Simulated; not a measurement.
# Charge state 0 of N_O in Al2O3 (R-3c), part 2 of 2

Aim: the structure, spin and electronic states of N_O in Al2O3 (R-3c) with charge 0. The model is a cell of 80 host atoms with 1 O taken out and 1 N put in.

Plane-wave PAW DFT, PBEsol; relaxation and single points of a defect supercell.

So far: The starting structure; Relaxing the atoms, PBEsol.

### Step 3. Levels and charges at this geometry

Level of this step: plane-wave PAW DFT, PBEsol; single point of a neutral defect supercell on the structure relaxed with PBEsol; PAW set soft_1.

The relaxed structure is kept and the sampling changed to a 2×2×2 shifted mesh. This run also reports how far each state near the gap is spread, and the spin density at the nuclei.

The sampling is now a 2×2×2 shifted mesh.

Input file q0_M1.point/input.yaml:

```yaml
crystal:
  checkpoint: "../q0_M1.relax.run"
  host: checkpoint
basis:
  ecutwfc: 420
  xc_grid: 2
hamiltonian:
  xc: pbesol
  pseudopotentials: { kind: paw, paw: { folder: soft_1 }, xc_functional: pbe }
kpoints:
  mp_grid: { grid: [2, 2, 2], shift: [0.5, 0.5, 0.5] }
magnetization:
  spin_polarized: true
  initial_magnetization: 1
  spin_locking: { lock_magnetization: hard }
scf:
  occupations: { method: fermi_dirac, width: 0.01 }
  max_iter: 100
output:
  forces: true
  eigenvalues: true
  charged_corrections:
    epsilon: [3.29, 3.29, 3.26]
    static_epsilon: [9.66, 9.66, 11.75]
    defect_position: [0.625, 0.277916, 0.472084]
  eigenstates: { localisation: true }
  populations: true
  efg: {}
  band_densities: [{ bands: [v1, v1] }, { bands: [c1, c1] }]
  write_density: true
  write_potential: true
  volumetric_format: npy
  elf: true
checkpoint:
  read: "../q0_M1.relax.run"
  write: "../q0_M1.point.run"
  compress: false
  write_wavefunctions: false
  write_every: 100000
```

Launch:

```console
$ dft run input.yaml --threads 4 --pin off --max-ram 7536MiB --backend cpu --events-out ev --progress --plain --runs-dir out
```

Numbers of over 12 decimals in the logs are rounded to 6 here.

What it wrote:

```text
[...]
Warning: at least one further symmetry operation maps every atom of the structure, as the run holds it, onto an atom to within 3.11e-5 (fractional), and is not used: no operation is sought that the atoms, as the run holds them, miss by more than 2.00e-5, [...]
crystal.checkpoint: the structure is that of <dir>, a `relax` run, at its step 5: its result, under pbesol at a charge of 0 e; 80 atoms read, 0 with a starting moment; crystal.structure_sha256 for this input is
[...]
Crystal: 80 atoms, lattice volume = 684.717 Å³
Basis set: ecut = 420 eV, 13355 PW (Γ), exchange–correlation on 144×144×144 points (8 copies of the dense FFT grid, shifted against one another)
Bands: 272, of which v1, the nominal top of the filled ones, is band 192 counted from 1 (191 counted from 0)
Symmetry: 1 space group operations
[...]
k-points: 4 of 8 (time reversal used)
[...]
Starting moments: Σ|m| = 1 μB on 80 of 80 sites; this step starts from the density that it was given
[...]
iter 1 solved again at ethr=2.57e-7 eV; its pass at ethr=3.10e-3 eV (dr2=9.85e-4 eV) is discarded
[...]
SCF iter   6: F=-43645.754415 eV  HF=-43645.754415 eV  |F-HF|=1.15e-8  |Δ(HF+E_count)|=   2.59e-8  Δρ=1.64e-6 (↑1.47e-6 ↓1.64e-6)  dr2=5.22e-8  dr2_m=6.51e-10  M=1.000 μB ∫|m|=1.066 μB  ethr=2.61e-11  ⟨swp⟩=15.1  Hψ=14274  notcnv=0
SCF 1 converged in 6 iterations: F = -43645.754415 eV  dr2 = 5.22e-8
[...]
SCF converged after 6 iterations
Stability checked in part: among states of this total moment the steps that led to this state did not find it unstable. No probe was made; neither looks for a lower state of another moment (fixed_total_moment; see scf.lower_state_search)
Magnetization: 1.0000 μB (192.0000 up, 191.0000 down)
Absolute magnetization: 1.0670 μB (∫|ρ↑−ρ↓|, with the PAW one-centre terms)
[...]
Per-site moments (μB) at R_I (Å): [(1.1410255872128831e-5, 0.763621), (-0.000717169, 0.770223), (1.9280766790002023e-5, 0.767577), [... 77 left out ...]
Free energy (F): -43645.754415 eV
[...]
Internal energy: -43645.754415 eV  (E = F + TS)
E sigma→0 (E₀):  -43645.754415 eV
Fermi energy:    8.531865 (↑ 10.854592, ↓ 8.531865) eV
[...]
--- Forces (eV/Å), atoms counted from 1 ---
  atom   1  Al    -0.00395869    -0.00234442     0.00014969
  atom   2  Al    -0.01694543    -0.01177521     0.00984420
  [... 13 atoms left out ...]
  atom  16  O      0.00901316     0.00935265    -0.00463705
  [... 1 atom left out ...]
  atom  18  O      0.00102958     0.01685796     0.00605059
  [... 22 atoms left out ...]
  atom  41  Al     0.01700492     0.00799065    -0.00932587
  [... 7 atoms left out ...]
  atom  49  N     -0.01915675     0.03341530    -0.00065054
  [... 3 atoms left out ...]
  atom  53  Al     0.00857866    -0.02150855     0.00296951
  atom  54  Al     0.01616160    -0.01927230    -0.00238319
  [... 2 atoms left out ...]
  atom  57  O      0.00489264     0.00435585    -0.00749764
  atom  58  O     -0.01479399     0.00809055    -0.00525637
  [... 21 atoms left out ...]
  atom  80  O     -0.01388649    -0.00318362     0.00546918
  max |Σ_I F_I| component: 7.70e-6 eV/Å
--- PAW observables at the nuclei: V_zz in 10²¹ V/m², potentials from the cell's mean, atoms counted from 1 ---
  [... 2 lines on atoms farther from the defect left out ...]
  atom   2  Al V_zz =    -1.809106   η = 0.3578   by run symmetry: allowed
            electrostatic potential = -1231.905390 V   contact ρ = 10082.183102 e/Å³   contact ρ_s (e/Å³): all electrons -0.108909, valence -0.110787
  [... 26 lines on atoms farther from the defect left out ...]
  atom  16  O  V_zz =    -3.534300   η = 0.5834   by run symmetry: allowed
[...]
atom  18  O  V_zz =    -3.759942   η = 0.2325   by run symmetry: allowed
[...]
atom  41  Al V_zz =    -1.809971   η = 0.3581   by run symmetry: allowed
[...]
atom  49  N  V_zz =   +10.884076   η = 0.0858   by run symmetry: allowed
[...]
atom  53  Al V_zz =    -0.865095   η = 0.6890   by run symmetry: allowed
[...]
atom  54  Al V_zz =    -0.867389   η = 0.6853   by run symmetry: allowed
[...]
atom  57  O  V_zz =    -3.884537   η = 0.5582   by run symmetry: allowed
[...]
atom  58  O  V_zz =    -3.758575   η = 0.2328   by run symmetry: allowed
[...]
atom  80  O  V_zz =    -3.534162   η = 0.5827   by run symmetry: allowed
[...]
--- Band table (eV; the first three rows and the last of 8) ---
[...]
[... further k-points left out ...]
--- Löwdin populations: 80 sites ---
  site symbol       q [e]    m [muB]
     0     Al      1.7441    -0.0003
     1     Al      1.7908    -0.0066
  [... 13 atoms left out ...]
    15      O      6.7739     0.0059
  [... 1 atom left out ...]
    17      O      6.7759     0.0033
  [... 22 atoms left out ...]
    40     Al      1.7908    -0.0066
  [... 7 atoms left out ...]
    48      N      5.7130     0.7803
  [... 3 atoms left out ...]
    52     Al      1.7699     0.0038
    53     Al      1.7700     0.0038
  [... 2 atoms left out ...]
    56      O      6.7537     0.0503
    57      O      6.7759     0.0033
  [... 21 atoms left out ...]
    79      O      6.7739     0.0059
  spilling = 0.007877 (of n_electrons = 383.000000)
--- Band densities, each state counted as filled ---
  window                                       electrons  max residual (eV)  cut levels
  bands: [v1, v1]                    1.000000 + 1.000000             2.6e-4           0
  bands: [c1, c1]                    1.000000 + 1.000000             1.6e-4           0
```

The job ended after 92 s (4 threads of Intel Xeon Platinum 8223CL at 3.00GHz (Skylake/Cascade Lake), shared host; peak memory 4 GiB; 5.5 min of CPU time).

Under PBEsol at a 2×2×2 shifted mesh the largest force component on this structure is 0.03 eV/Å.

From eigenstates.tsv, first k-point; energies on the run's zero. The participation number counts the atoms that a state is spread over, of 80; bands count from 0.

```csv
spin,band,energy (eV),occupation,participation,largest share on,share
down,185,7.246,1.00,45.4,O79,0.04
down,186,7.271,1.00,42.8,O18,0.05
down,187,7.384,1.00,42.5,O39,0.04
down,188,7.421,1.00,48.9,O18,0.03
down,189,7.660,1.00,7.7,N49,0.33
down,190,8.043,1.00,5.1,N49,0.42
down,191,9.050,0.00,2.4,N49,0.64
down,192,13.913,0.00,79.0,O39,0.01
down,193,15.382,0.00,78.4,O19,0.02
down,194,16.406,0.00,69.8,Al12,0.02
down,195,16.494,0.00,65.7,Al11,0.03
up,186,7.260,1.00,40.6,O18,0.06
up,187,7.368,1.00,40.6,O39,0.05
up,188,7.381,1.00,38.3,N49,0.08
up,189,7.489,1.00,16.1,N49,0.21
up,190,7.656,1.00,5.3,N49,0.42
up,191,7.808,1.00,7.1,N49,0.34
up,192,13.900,0.00,79.1,O36,0.01
up,193,15.368,0.00,78.5,O19,0.02
up,194,16.398,0.00,71.4,Al12,0.02
up,195,16.483,0.00,68.3,Al11,0.03
up,196,16.589,0.00,70.8,Al53,0.03
```

Under PBEsol at the first k-point of a 2×2×2 shifted mesh, the highest filled state is spin down, spread over 5 of 80 atoms, and the lowest empty one, 1.01 eV above it, is spin down, spread over 2 of 80 atoms.

Valence electrons by atom (Löwdin), nearest atoms first, with the excess over far atoms of the same element, which can also hold differences between inequivalent host sites (the log counts sites from 0):

```csv
atom,distance from the centre (Å),electrons,excess
N49,0.04,5.713,-
Al41,1.90,1.791,0.045
Al2,1.91,1.791,0.046
Al54,1.98,1.770,0.025
Al53,1.98,1.770,0.025
O80,2.56,6.774,0.001
O16,2.56,6.774,0.001
O58,2.65,6.776,0.003
```

The largest moments in the atoms' spheres: N49 0.54, O45 0.05, O57 0.05, O65 0.01, O47 0.01, O20 0.01 μB.

Isotropic hyperfine couplings from the contact spin densities (Fermi contact term with core polarisation, no dipolar part), the largest:

```csv
atom,isotope,distance from the centre (Å),contact spin density (e/Å³),A (MHz)
Al41,27Al,1.90,-0.109,-18.8
Al2,27Al,1.91,-0.109,-18.8
N49,14N,0.04,0.257,12.3
O45,17O,2.68,0.116,-10.4
O57,17O,2.68,0.116,-10.4
Al53,27Al,1.98,0.0362,6.2
Al54,27Al,1.98,0.0361,6.2
Al61,27Al,4.68,0.0228,3.9
Al12,27Al,4.68,0.0228,3.9
O20,17O,2.88,0.0213,-1.9
```

Spin density in the ac plane at fractional y = 0.278, through the centre, with atoms of Al and O and N within 0.45 Å of it.

Values in units of 1e-1 e/Å³, 13 rows by 16 columns, each cell a mean:
```
0.0 0.0 0.0 0.0 0.0 0.0 0.0 0.0 0.0 0.0 0.0 0.0 0.0 0.0 0.0 0.0
0.0 0.0 0.0 0.0 0.0 0.0 0.0 0.0 0.0 0.0 0.0 0.0 0.0 0.0 0.0 0.0
0.0 0.0 0.0 0.0 0.0 0.0 0.0 0.0 0.0 0.0 0.0 0.0 0.0 0.0 0.0 0.0
0.0 0.0 0.0 0.0 0.0 0.0 0.0 0.0 0.0 0.0 0.0 0.0 0.0 0.0 0.0 0.0
0.0 0.0 0.0 0.0 0.0 0.0 0.0 0.0 0.1 0.1 0.0 0.0 0.0 0.0 0.0 0.0
0.0 0.0 0.0 0.0 0.0 0.0 0.0 0.0 0.4 1.7 0.8 0.1 0.0 0.0 0.0 0.0
0.0 0.0 0.0 0.0 0.0 0.0 0.0 0.0 0.0 2.8 3.3 0.2 0.0 0.0 0.0 0.0
0.0 0.0 0.0 0.0 0.0 0.0 0.0 0.0 0.0 1.3 4.7 0.9 0.0 0.0 0.0 0.0
0.0 0.0 0.0 0.0 0.0 0.0 0.0 0.0 0.0 0.0 0.4 0.5 0.1 0.0 0.0 0.0
0.0 0.0 0.0 0.0 0.0 0.0 0.0 0.0 0.0 0.0 0.0 0.0 0.0 0.0 0.0 0.0
0.0 0.0 0.0 0.0 0.0 0.0 0.0 0.0 0.0 0.0 0.0 0.0 0.0 0.0 0.0 0.0
0.0 0.0 0.0 0.0 0.0 0.0 0.0 0.0 0.0 0.0 0.0 0.0 0.0 0.0 0.0 0.0
0.0 0.0 0.0 0.0 0.0 0.0 0.0 0.0 0.0 0.0 0.0 0.0 0.0 0.0 0.0 0.0
```
Columns run along a (10.3 Å), rows up along c (10.3 Å). Atoms in or near the plane, at fractional coordinates: Al at (0.32, 0.32), O at (0.38, 0.03), O at (0.12, 0.47), Al at (0.32, 0.82), O at (0.37, 0.53), O at (0.12, 0.97), Al at (0.83, 0.32), O at (0.87, 0.03), N at (0.62, 0.47), Al at (0.82, 0.82), O at (0.88, 0.53), O at (0.62, 0.97).

Electrostatic potential energy in the ac plane at fractional y = 0.278, through the centre, with atoms of Al and O and N within 0.45 Å of it. With pseudopotentials it is smooth inside the atoms' cores, unlike the true potential.

Ten even steps from '_' (-26 eV) to '@' (13 eV), each cell a mean:
```
%%##::____::##%%%%##--::++%%%%%%==______**%%%%%%++::==##%%
%%%%##--__..****++**####%%%%%%%%%%++..__--##++++**####%%%%
@@@@@@@@##**##++++**++**%%@@@@@@@@@@%%**####++++++++##%%@@
@@@@@@@@@@@@@@##++##%%++**%%@@@@@@@@@@@@@@%%++**%%**++##@@
@@@@@@@@@@@@@@%%**++##++++##%%@@@@@@@@@@@@@@##++****++**%%
%%##%%@@@@@@@@@@%%##++++++##%%%%##%%@@@@@@@@@@%%**++++**%%
%%######%%@@@@@@@@@@%%####%%%%%%####%%@@@@@@@@@@@@%%%%%%%%
@@%%**++**##@@@@@@@@@@@@@@@@@@%%%%****##%%@@@@@@@@@@@@@@@@
@@%%##++++**%%@@@@@@@@@@@@@@@@@@%%##++++##%%@@@@@@@@@@@@@@
@@@@%%##****##%%@@%%@@@@@@@@@@@@@@%%##****%%@@@@@@@@@@@@@@
@@%%++**####%%%%##--==%%@@@@@@%%**++##%%%%%%%%++--++%%%%@@
%%++____::##%%%%##::__--##%%%%%%--__..++%%%%%%**....==%%%%
%%##::____::##%%%%**--::**%%%%%%++______**%%%%%%++::--##%%
%%%%##--__..****++++####%%%%%%%%%%++..__==##**++**####%%%%
@@@@@@@@##**##++++**++**%%@@@@@@@@@@##**####++++++++##%%@@
@@@@@@@@@@@@@@**++####++**%%@@@@@@@@@@@@@@%%****%%**++##@@
@@@@@@@@@@@@@@%%**++**++++##%%@@@@@@@@@@@@@@%%******++**%%
%%####@@@@@@@@@@%%##++++++##%%%%##%%@@@@@@@@@@%%**++++**%%
%%%%####%%@@@@@@@@@@%%%%%%%%%%%%######%%@@@@@@@@@@%%##%%%%
@@%%**++**##@@@@@@@@@@@@@@@@@@%%##**++**%%@@@@@@@@@@@@@@@@
@@%%##++++**%%@@@@@@@@@@@@@@@@@@%%**++++##%%@@@@@@@@@@@@@@
@@@@%%##****##%%@@%%@@@@@@@@@@@@@@%%**++**%%@@%%@@@@@@@@@@
@@%%++**####%%%%##--==##%%%%@@%%****######%%%%++--**%%%%@@
%%++____::##%%%%%%::__::##%%%%%%::__..++%%%%%%++__..++%%%%
```
Columns run along a (10.3 Å; values clipped at the 3rd and 97th percentile), rows up along c (10.3 Å). Atoms in or near the plane, at fractional coordinates: Al at (0.32, 0.32), O at (0.38, 0.03), O at (0.12, 0.47), Al at (0.32, 0.82), O at (0.37, 0.53), O at (0.12, 0.97), Al at (0.83, 0.32), O at (0.87, 0.03), N at (0.62, 0.47), Al at (0.82, 0.82), O at (0.88, 0.53), O at (0.62, 0.97).

ELF in the ac plane at fractional y = 0.278, through the centre, with atoms of Al and O and N within 0.45 Å of it. It is the smooth field of the valence electrons, not physical close to the nuclei.

Ten even steps from '_' (0.01) to '@' (0.87), each cell a mean:
```
::##%%++++%%**::==%%@@@@%%**..==%%##==##%%==::**@@@@@@##--
..--##%%##@@@@++..==%%%%##==....++%%%%%%@@##--::##%%##**::
____::++%%@@@@##..__::==--..____..--##%%@@%%==__..----::..
::--....::==++==..______....::::::....--++++::________....
**##**--____....________..::==****==..____....____......--
++%%%%##--________..::::::::==##%%%%**..________..::--::::
--**@@@@##::________..::::..::++%%@@%%==..________..--::..
..::++##**::____________....__..==##%%++..__________......
__....::::....----::____________..::--::....----..________
::==++==::__::**####++::____..--====--....--**####==..____
==##%%%%##::::**%%@@@@##--..==##%%%%%%++::--##@@@@%%**::..
==%%%%##%%##::--##%%%%@@##::--%%@@**##@@**::==%%%%%%@@**::
::##%%++++%%**::==%%@@@@%%++::**@@**..##@@++::++@@@@@@%%--
..--##%%##@@@@++..++%%%%##==..::**%%**##@@@@==::**%%%%**--
____::++%%@@@@##..__--==--..____..==**%%@@@@**__..----::..
::::..__::==++==..______....::--::....==****==________....
++##**--____....________..::==****==..__......____......--
++%%%%##==________..::--::::==##%%%%++..________..----::::
--**%%@@##::________..::--....==%%@@%%==__________..--::..
..::++##**::____________....__..==####==..__________......
__....::::....::--::____________..::::....::----..________
::======::__::++####++::____..--====--....==##%%**==..____
==##%%%%##--..++%%@@@@##==..::**%%@@%%++..--##@@@@%%**::..
==%%%%##%%##::::##%%%%@@%%--::##%%##%%%%==::++%%%%%%@@**..
```
Columns run along a (10.3 Å), rows up along c (10.3 Å). Atoms in or near the plane, at fractional coordinates: Al at (0.32, 0.32), O at (0.38, 0.03), O at (0.12, 0.47), Al at (0.32, 0.82), O at (0.37, 0.53), O at (0.12, 0.97), Al at (0.83, 0.32), O at (0.87, 0.03), N at (0.62, 0.47), Al at (0.82, 0.82), O at (0.88, 0.53), O at (0.62, 0.97).

### Step 4. Summary of results

```yaml
charge: 0
total_moment: 1.00 μB, locked in the input
energy_gained_in_the_first_finished_relaxation_of_this_state_as_set_up: 1.98 eV, from the randomly displaced start
largest_displacement_from_the_ideal_sites: 0.06 Å
neighbours_of_n49: Al 1.89, Al 1.89, Al 2.01, Al 2.01, O 2.59, O 2.59 Å
move_of_n49_off_its_site: 0.03 Å
highest_filled_state_at_the_first_k_point: spin down, spread over 5 of 80 atoms
lowest_empty_state_at_the_first_k_point: 1.01 eV above it, spin down, spread over 2 of 80 atoms
largest_moment_in_an_atom_s_sphere: 0.54 μB on N49
largest_contact_hyperfine_coupling: -18.8 MHz (27Al, Al41)
```

In words: At charge 0 the cell relaxes by 1.98 eV from its start (a figure that depends in part on that start) in its first finished relaxation; after the last one (PBEsol) atoms stand up to 0.06 Å from the ideal sites; at the first k-point the highest filled state is spread over 5 of 80 atoms and the lowest empty one lies 1.01 eV above it. place-levels (PBEsol) holds charge 0 at 1 μB, and puts (+1/0) at 0.47 eV and (0/−1) at 1.72 eV above the valence top, with a gap of 6.04 eV. The energy fell by 1.982 eV from the randomly displaced start; against the sites as typed, Al53 ends farthest off, by 0.06 Å, once the mean shift is taken out. What this leaves open: PBEsol makes the gap too small and tends to spread out bound carriers.

[Logs are printed without paths, hosts, clocks, repeated set-up lines and the standing remarks that a program may print on its own settings, such as how far it seeks lower states.]

[Hosts, paths, dates, database ids (printed as entryN), source tags and the programs' standing remarks are cut or masked in the printed files.]

[A defect's name tells the site on which it was built; relaxed atoms can leave that site.]

[For some hosts the program warned that the k-mesh of the response run may be too coarse for force constants and the static dielectric constant; such warnings are not shown here.]
